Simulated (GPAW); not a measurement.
# Monolayer T-PtS2, strain +1 %: surface electronic structure, part 3 of 3

How far below the vacuum do the levels of monolayer T-PtS2, strain +1 % lie, and where along the normal do they sit? Spin–orbit coupling is left out of the bands unless a step names it.

GPAW 26.7.0; DFT, PBEsol, PAW datasets of GPAW, plane waves, scalar-relativistic.

So far, gap on the k-mesh (eV): step 2 (relaxation) 1.99.

## 3. Layer-resolved bands, DOS and potential (continued)

Peaks of A(k,E) at the labelled points: for each region the eleven nearest the zero at most, each over 6 % of that point's highest, and the highest may be left out; weight and spread sum the levels within three half widths or 0.3 eV, so near peaks share levels. Peaks of the spectral function, the first 40 of 79 rows:

```
point  weight on  E (eV)  A (1/eV)  weight near the peak  rms spread of levels (eV)
    K      total   -5.54     4.881                     3                      0.108
    K      total   -5.32      8.39                     3                      0.108
    K      total   -3.54     7.977                     2                          0
    K      total   -2.64     4.254                     1                          0
    K      total   -2.28     4.225                     1                          0
    K      total   -0.82     7.936                     2                          0
    K      total     2.1     7.968                     2                          0
    K        top   -5.54     0.128                 0.078                      0.108
    K        top   -5.32      0.22                 0.078                      0.108
    K        top   -3.54     0.828                 0.209                          0
    K        top   -2.64     0.068                 0.012                          0
    K        top   -2.28     0.257                 0.062                          0
    K        top   -0.82      0.85                 0.215                          0
    K        top     2.1      0.86                 0.216                          0
    K     middle   -5.54     1.432                 0.879                      0.108
    K     middle   -5.32     2.458                 0.879                      0.108
    K     middle   -3.54     3.403                 0.855                          0
    K     middle   -2.64     2.004                 0.491                          0
    K     middle   -2.28     0.395                  0.07                          0
    K     middle   -0.82     3.078                 0.777                          0
    K     middle     2.1     1.744                 0.437                          0
    Γ      total    -5.8     8.042                     2                          0
    Γ      total   -5.26     4.105                     1                          0
    Γ      total   -3.02     7.988                     2                          0
    Γ      total   -0.72     7.039                     2                      0.036
    Γ      total   -0.38     8.296                     2                          0
    Γ      total    3.22     7.891                     2                          0
    Γ      total    5.42     4.421                     2                      0.117
    Γ      total    5.66     4.512                     2                      0.117
    Γ      total    6.26     4.422                     2                      0.128
    Γ      total    6.52     4.397                     2                      0.128
    Γ        top    -5.8     0.077                 0.017                          0
    Γ        top   -5.26     0.473                  0.12                          0
    Γ        top   -0.72     1.057                 0.312                      0.035
    Γ        top   -0.38      0.39                 0.082                          0
    Γ        top    3.22     0.565                 0.143                          0
    Γ        top    5.42     1.181                 0.442                      0.112
    Γ        top    5.66     0.783                 0.442                      0.112
    Γ        top    6.26      1.11                 0.318                      0.092
    Γ        top     6.5     0.303                 0.318                      0.092
```

From the valence-band maximum. Table of planar mean, electrostatic potential by z:

```
z (Å)  planar mean, electrostatic potential (eV)
    0                                       6.33
    1                                       6.33
    2                                       6.33
    3                                       6.33
    4                                       6.33
    5                                       6.31
    6                                       5.87
    7                                      -3.10
    8                                      -8.49
    9                                      -11.5
   10                                      -11.4
   11                                       5.21
   12                                       6.28
   13                                       6.33
   14                                       6.33
   15                                       6.33
   16                                       6.33
   17                                       6.33
```

The DOS has structure finer than the step of the table below, so its rows give means over 0.5 eV, whole bins alone (the curve runs from -15.4 to 7.16 eV). Peaks (eV: height): -12.14: 6.11, -5.64: 4.52, -5.24: 5.93, -3.74: 5.6, -2.24: 7.19, -0.14: 4.51, 2.56: 4.42.

Table of DOS by E, zero at the valence-band maximum; means over each step:

```
E (eV)  DOS (states/eV/cell)
 -15.0                     0
 -14.5                0.0191
 -14.0                 0.504
 -13.5                 0.689
 -13.0                 0.983
 -12.5                  2.01
 -12.0                  3.66
 -11.5                 0.139
 -11.0                     0
 -10.5                     0
 -10.0                     0
  -9.5                     0
  -9.0                     0
  -8.5                     0
  -8.0                     0
  -7.5                     0
  -7.0                4.5e-4
  -6.5                 0.547
  -6.0                  1.79
  -5.5                  4.35
  -5.0                  3.03
  -4.5                  1.98
  -4.0                  3.12
  -3.5                  3.81
  -3.0                  1.27
  -2.5                  2.28
  -2.0                  3.16
  -1.5                  2.26
  -1.0                  2.77
  -0.5                  3.50
   0.0                  2.14
   0.5               0.00122
   1.0                     0
   1.5                 0.256
   2.0                  2.80
   2.5                  3.57
   3.0                  1.34
   3.5                0.0282
   4.0                     0
   4.5                     0
   5.0               0.00208
   5.5                 0.924
   6.0                  1.63
   6.5                  2.41
```

Electrostatic potential energy averaged over the atom's compensation charge by atom:

```
atom  electrostatic potential energy averaged over the atom's compensation charge (eV)
  S1                                                                              -190
 Pt2                                                                               -95
  S3                                                                              -190
```

States with weight above 0.08 nearest the zero at K of the zone, within the window kept, -6.5 to 6.8 eV (levels that the program groups as degenerate share a row):

```
E (eV)  weight, total  weight, top  weight, middle
 -5.54           1.00         0.03            0.29
 -5.31           2.00         0.05            0.58
 -3.53           2.00         0.21            0.85
 -2.63           1.00         0.01            0.49
 -2.27           1.00         0.06            0.07
 -0.82           2.00         0.21            0.78
  2.11           2.00         0.22            0.44
```

States with weight above 0.08 nearest the zero at Γ of the zone, within the window kept, -6.5 to 6.8 eV (levels that the program groups as degenerate share a row):

```
E (eV)  weight, total  weight, top  weight, middle
 -5.80           2.00         0.02            0.99
 -5.25           1.00         0.12            0.37
 -3.02           2.00         0.01            1.02
 -0.76           1.00         0.14            0.11
 -0.69           1.00         0.18            0.28
 -0.37           2.00         0.08            0.22
  3.22           2.00         0.14            0.25
  5.43           1.00         0.28            0.09
  5.67           1.00         0.16            0.20
  6.27           1.00         0.27            0.03
```

States with weight above 0.08 nearest the zero at M of the zone, within the window kept, -6.5 to 6.8 eV (levels that the program groups as degenerate share a row):

```
E (eV)  weight, total  weight, top  weight, middle
 -5.12           1.00         0.01            0.32
 -4.09           1.00         0.08            0.31
 -3.89           1.00         0.08            0.18
 -2.37           1.00         0.00            0.76
 -2.28           1.00         0.02            0.59
 -2.22           1.00         0.03            0.21
 -1.75           1.00         0.10            0.32
 -1.38           1.00         0.15            0.22
  2.74           1.00         0.11            0.31
  3.00           1.00         0.08            0.10
```

The largest force component on a free atom is 0.010 eV/Å, so the atoms are at rest for these settings too.

## 4. Results

| Item | Value |
| --- | --- |
| ionisation potential | 6.33 eV |
| electron affinity (Kohn–Sham) | 4.65 eV |

The valence top of monolayer T-PtS2, strain +1 % lies 6.33 eV below the vacuum and the lowest empty level 4.65 eV. The gap on the path is indirect, from a point between K and Γ to a point between Γ and M. The strain counts from the parent's lattice, not from this functional's own. Spin–orbit coupling is left out, which matters for the heavy atoms here. The affinity uses the Kohn–Sham gap, which is too small, so the true affinity is lower and the true ionisation potential usually higher.

Wall times of the underlying runs (GPAW, PBEsol, PtS2, 3 atoms, cutoff 420 eV), all on 2 MPI ranks of Intel Xeon at 2.80GHz (Skylake/Cascade Lake), shared host:

| run | k-mesh | wall time |
| --- | --- | --- |
| relaxation | 6×6×1 | 57 s |
| SCF and bands | 12×12×1 | 98 s |

[Logs are printed without paths, hosts, clocks, repeated set-up lines and the standing remarks that a program may print on its own settings, such as how far it seeks lower states.]

[Hosts, paths, dates, database ids (printed as entryN), source tags and the programs' standing remarks are cut or masked in the printed files.]

[Maps of the electrostatic potential energy from the unnamed code leave out the sawtooth potential of an applied field or a dipole correction, so their vacuum need not be flat; work functions include it.]
